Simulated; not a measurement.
## ZnSe (Stilleite, F-43m): ε∞ along the axis against strain, fitted and tested on a withheld row

System: ZnSe (Stilleite, F-43m), 1 Zn and 1 Se in the cell. From the study “ZnSe (Stilleite, F-43m) under biaxial strain in the (001) plane”.

Method: DFT LDA, scalar-relativistic, plane waves, PAW; PAW set soft_1. Settings shared by all rows: cutoff 420 eV. The PAW files were made for PBE; the program adapts parts of them to the functional of the run, but their partial waves stay those of PBE, an approximation that was not tested in this session. Only the zone centre was solved, so an instability at another wavevector cannot show here.

Stress is positive in compression; energies are extrapolated to zero smearing, and E0 is that at rest; the axis is the normal of the plane; the edges not held and the atoms are relaxed in each cell.

Results; the value marked ? is withheld:

```csv
strain (%),ε∞ along the axis
-4,7.7565
-3,7.6704
-2,7.6004
-1,7.5459
0,?
1,7.4832
2,7.4749
3,7.4819
4,7.5046
```

Choose a law, fit it, and give the withheld ε∞ along the axis (strain = 0 %).

**Law.** No simple law fixes how ε∞ follows the strain; it is smooth while the state stays the same, so a cubic is fitted. In symbols, ε∞ = c0 + c1 x + c2 x² + c3 x³, x in %.

**Fit.** Least squares on 8 rows gives c0 = 7.50673, c1 = -0.031334, c2 = 0.0077329 and c3 = -9.5118e-6.

```csv
strain (%),computed,fit,computed − fit
-4,7.7565,7.75640,0.00010
-3,7.6704,7.67058,-0.00018
-2,7.6004,7.60041,-0.00001
-1,7.5459,7.54581,0.00009
1,7.4832,7.48312,0.00008
2,7.4749,7.47492,-0.00002
3,7.4819,7.48207,-0.00017
4,7.5046,7.50451,0.00009
```

At zero strain ε∞ changes by -0.417 % for each percent of strain.

**Prediction.** At strain = 0 % the law predicts 7.50673. The computed value is 7.5073, 0.00057 above the prediction (under 0.1 % of it). The row lies between fitted rows, so this is an interpolation. The miss is 5.2 times the rms residual of the fit, 0.00011.

Wall times in the study that this comes from, which may hold more runs than are used here (LDA, ZnSe, 2 atoms, cutoff 420 eV), all on 4 threads of Arm Neoverse V2, shared host:

| run | k-mesh | runs | wall time |
| --- | --- | --- | --- |
| cell relaxation | 8×8×8 | 1 | 3.3 s |
| cell relaxation | 12×12×12 | 9 | 3.2 to 12 s each |
| DFPT phonons | 12×12×12 | 9 | 46 s to 2.9 min each |

[Logs are printed without paths, hosts, clocks, repeated set-up lines and the standing remarks that a program may print on its own settings, such as how far it seeks lower states.]

[Hosts, paths, dates, database ids (printed as entryN), source tags and the programs' standing remarks are cut or masked in the printed files.]
